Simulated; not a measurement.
# Charge state 0 of Se_P in GaP (F-43m), part 2 of 2

Aim: the structure, spin and electronic states of Se_P in GaP (F-43m) with charge 0. The model is a cell of 54 host atoms with 1 P taken out and 1 Se put in.

Plane-wave PAW DFT, r2SCAN and HSE06; relaxation and single points of a defect supercell.

So far. Step 3 (Levels and charges at this geometry): The largest moments in the atoms' spheres: Se26 0.01, Ga49 0.01, Ga45 0.01, Ga33 0.01, Ga51 0.01, Ga41 0.01 μB.

## 3. Levels and charges at this geometry (continued)

Level of this step: plane-wave PAW DFT, r2SCAN; single point of a supercell; PAW set soft_1.

Contact couplings A = (2/3) μ0 ge μB gN μN ρs / (2S h), for each element's most abundant magnetic isotope:

```tsv
atom	isotope	distance from the centre (Å)	contact spin density (e/Å³)	A (MHz)
Se26	77Se	0.01	4.34	550.4
Ga49	69Ga	2.52	0.985	157.1
Ga45	69Ga	2.51	0.985	157.0
Ga33	69Ga	2.52	0.983	156.7
Ga17	69Ga	5.94	0.946	150.8
Ga41	69Ga	5.94	0.946	150.7
Ga3	69Ga	5.94	0.945	150.7
Ga51	69Ga	2.53	0.448	71.3
Ga39	69Ga	5.93	0.434	69.2
Ga53	69Ga	5.94	0.434	69.2
```

## 4. Single point on the relaxed structure, HSE06

Exact exchange opens the gap and lessens the self-interaction that spreads bound carriers; this run is a single point, since a relaxation would cost many times more. This run also reports how far each state near the gap is spread, and the spin density at the nuclei.

Input file q0_M1.hybm/input.yaml:

```yaml
crystal:
  checkpoint: "../q0_M1.relax.run"
  host: checkpoint
basis:
  ecutwfc: 420
  xc_grid: 2
hamiltonian:
  xc: hse06
  pseudopotentials: { kind: paw, paw: { folder: soft_1 } }
kpoints:
  mp_grid: { grid: [2, 2, 2], shift: [0.5, 0.5, 0.5] }
magnetization:
  spin_polarized: true
  initial_magnetization: 1
  spin_locking: { lock_magnetization: hard }
scf:
  occupations: { method: fixed }
  max_iter: 60
output:
  forces: true
  charged_corrections:
    epsilon: 10.68
    static_epsilon: 12.72
    defect_position: [0.583333, 0.583333, 0.25]
  eigenvalues: true
  eigenstates: { localisation: true }
  efg: {}
checkpoint:
  write: "../q0_M1.hybm.run"
  compress: false
  write_wavefunctions: false
  write_every: 100000
```

Run with:

```console
$ dft run input.yaml --threads 32 --pin off --max-ram 84787MiB --backend cuda --events-out ev --progress --plain --runs-dir out --max-vram 78GiB
```

Numbers of over 12 decimals in the logs are rounded to 6 here.

The program printed:

```text
[...]
davidson cushion auto → on  (no smearing: the cushion is to keep the highest requested band from converging to the state above it; pin scf.eigensolver.cushion to override)
[...]
Crystal: 54 atoms, lattice volume = 1093.658 Å³
Basis set: ecut = 420 eV, 21331 PW (Γ), exchange–correlation on 160×160×160 points (8 copies of the dense FFT grid, shifted against one another)
Bands: 303, of which v1, the nominal top of the filled ones, is band 249 counted from 1 (248 counted from 0)
Symmetry: 1 space group operations
[...]
k-points: 4 of 8 (time reversal used)
[...]
Starting moments: Σ|m| = 1 μB on 54 of 54 sites
[...]
SCF iter   2: F=—  HF=-127281.271767 eV  |Δ(HF+E_count)|=    8.04e0  Δρ=1.61e-2 (↑1.53e-2 ↓1.61e-2)  dr2=8.85e0  dr2_m=1.34e-2  M=1.000 μB ∫|m|=1.008 μB  Hψ=6054
[...]
hybrid SCF converged: 2 outer / 15 inner (+15 warm-up), last move |dexx| = 2.84e-5 eV, tail = 6.74e-7 eV
Magnetization: 1.0000 μB (249.0000 up, 248.0000 down)
Absolute magnetization: 1.0714 μB (∫|ρ↑−ρ↓|, with the PAW one-centre terms)
[...]
Per-site moments (μB) at R_I (Å): [(0.00320746, 0.972371), (0.00155367, 0.971929), (0.00772738, 0.971823), [... 6 left out ...]
Free energy (F): -127309.818079 eV
Frozen-core exchange: fock
[...]
Internal energy: -127309.818079 eV  (E = F + TS)
E sigma→0 (E₀):  -127309.818079 eV
Fermi energy:    9.001581 (↑ 9.001581, ↓ 6.526787) eV
[...]
--- Forces (eV/Å), atoms counted from 1 ---
  atom   1  Ga    -0.00059842    -0.00236119    -0.00302546
  atom   2  P      0.00493223     0.00548963    -0.00016972
  [... 4 atoms left out ...]
  [... 48 more lines of this table ...]
  max |Σ_I F_I| component: 4.42e-5 eV/Å
[...]
--- Band table (eV; the first three rows and the last of 8) ---
[...]
```

It took 41 s on 1 × NVIDIA GB200 with 32 threads of Arm Neoverse V2, shared host; peak memory 5.4 GiB; 5.2 min of CPU time.

Reading the cycles: dr2 is the Hartree energy of the density residual (eV), the measure of convergence; HF is the Harris–Foulkes estimate of the energy, which meets the free energy F at convergence.

Under HSE06 at a 2×2×2 shifted mesh the largest force component on this structure is 0.01 eV/Å.

Under HSE06 at the first k-point of a 2×2×2 shifted mesh, the highest filled state is spin up, spread over 27 of 54 atoms, and the lowest empty one, 0.19 eV above it, is spin down, spread over 31 of 54 atoms.

The largest moments in the atoms' spheres: Ga49 0.01, Ga45 0.01, Ga33 0.01, Se26 0.01, Ga51 0.01, Ga17 0.01 μB.

Isotropic hyperfine couplings from the contact spin densities (Fermi contact term with core polarisation, no dipolar part), the largest:

```tsv
atom	isotope	distance from the centre (Å)	contact spin density (e/Å³)	A (MHz)
Se26	77Se	0.01	4.86	617.1
Ga17	69Ga	5.94	0.829	132.1
Ga41	69Ga	5.94	0.828	132.1
Ga3	69Ga	5.94	0.828	132.0
Ga49	69Ga	2.52	0.793	126.5
```

From the caveats of place-levels on the HSE06 run of this state at a 2×2×2 shifted mesh, each cut to its opening words:

- charge 0 (1 μB): flagged: stability check not made

## 5. Results

| Property | Result |
| --- | --- |
| charge | 0 |
| total moment | 1.00 μB, locked in the input |
| energy gained in the first finished relaxation of this state as set up | 1.13 eV, from the randomly displaced start |
| largest displacement from the ideal sites (r2SCAN) | 0.17 Å |
| neighbours of Se26 (r2SCAN) | Ga 2.52, Ga 2.52, Ga 2.52, Ga 2.53, P 3.87, P 3.87, P 3.87, P 3.87, P 3.87, P 3.87, P 3.87, P 3.87, P 3.87, P 3.87 Å |
| move of Se26 off its site | 0.01 Å |
| states at the filling edge (r2SCAN, 2×2×2 shifted mesh) | highest filled above lowest empty |
| largest moment in an atom's sphere (r2SCAN, 2×2×2 shifted mesh) | 0.01 μB on Se26, 0.0 Å from the centre; 3 others come within a tenth of that |
| highest filled state at the first k-point (HSE06, 2×2×2 shifted mesh) | spin up, spread over 27 of 54 atoms |
| lowest empty state at the first k-point (HSE06, 2×2×2 shifted mesh) | 0.19 eV above it, spin down, spread over 31 of 54 atoms |
| largest moment in an atom's sphere (HSE06, 2×2×2 shifted mesh) | 0.01 μB on Ga49, 2.5 Å from the centre; 2 others come within a tenth of that |

**Reading.** At charge 0 the cell relaxes by 1.13 eV from its start (a figure that depends in part on that start) in its first finished relaxation; after the last one (r2SCAN) atoms stand up to 0.17 Å from the ideal sites; at the first k-point (HSE06, 2×2×2 shifted mesh) the highest filled state is spread over 27 of 54 atoms and the lowest empty one lies 0.19 eV above it. place-levels (HSE06) holds charge 0 at 1 μB, and puts (+1/0) at 2.19 eV and (0/−1) at 2.35 eV (with band filling) above the valence top, with a gap of 2.29 eV. The energy fell by 1.134 eV from the randomly displaced start; against the sites as typed, Ga51 ends farthest off, by 0.17 Å, once the mean shift is taken out. Under r2SCAN at a 2×2×2 shifted mesh, the highest filled level lies above the lowest empty one, over k-points or spin channels, which fixed occupations don't describe. Under r2SCAN the spin or a carrier reads as spread out; as far as it is, those hyperfine couplings shrink as the cell grows and aren't those of a centre alone. Under HSE06 the spin or a carrier reads as spread out; as far as it is, those hyperfine couplings shrink as the cell grows and aren't those of a centre alone. Limits (r2SCAN results): r2SCAN makes the gap too small and tends to spread out bound carriers.

[Logs are printed without paths, hosts, clocks, repeated set-up lines and the standing remarks that a program may print on its own settings, such as how far it seeks lower states.]

[Hosts, paths, dates, database ids (printed as entryN), source tags and the programs' standing remarks are cut or masked in the printed files.]

[A defect's name tells the site on which it was built; relaxed atoms can leave that site.]

[For some hosts the program warned that the k-mesh of the response run may be too coarse for force constants and the static dielectric constant; such warnings are not shown here.]
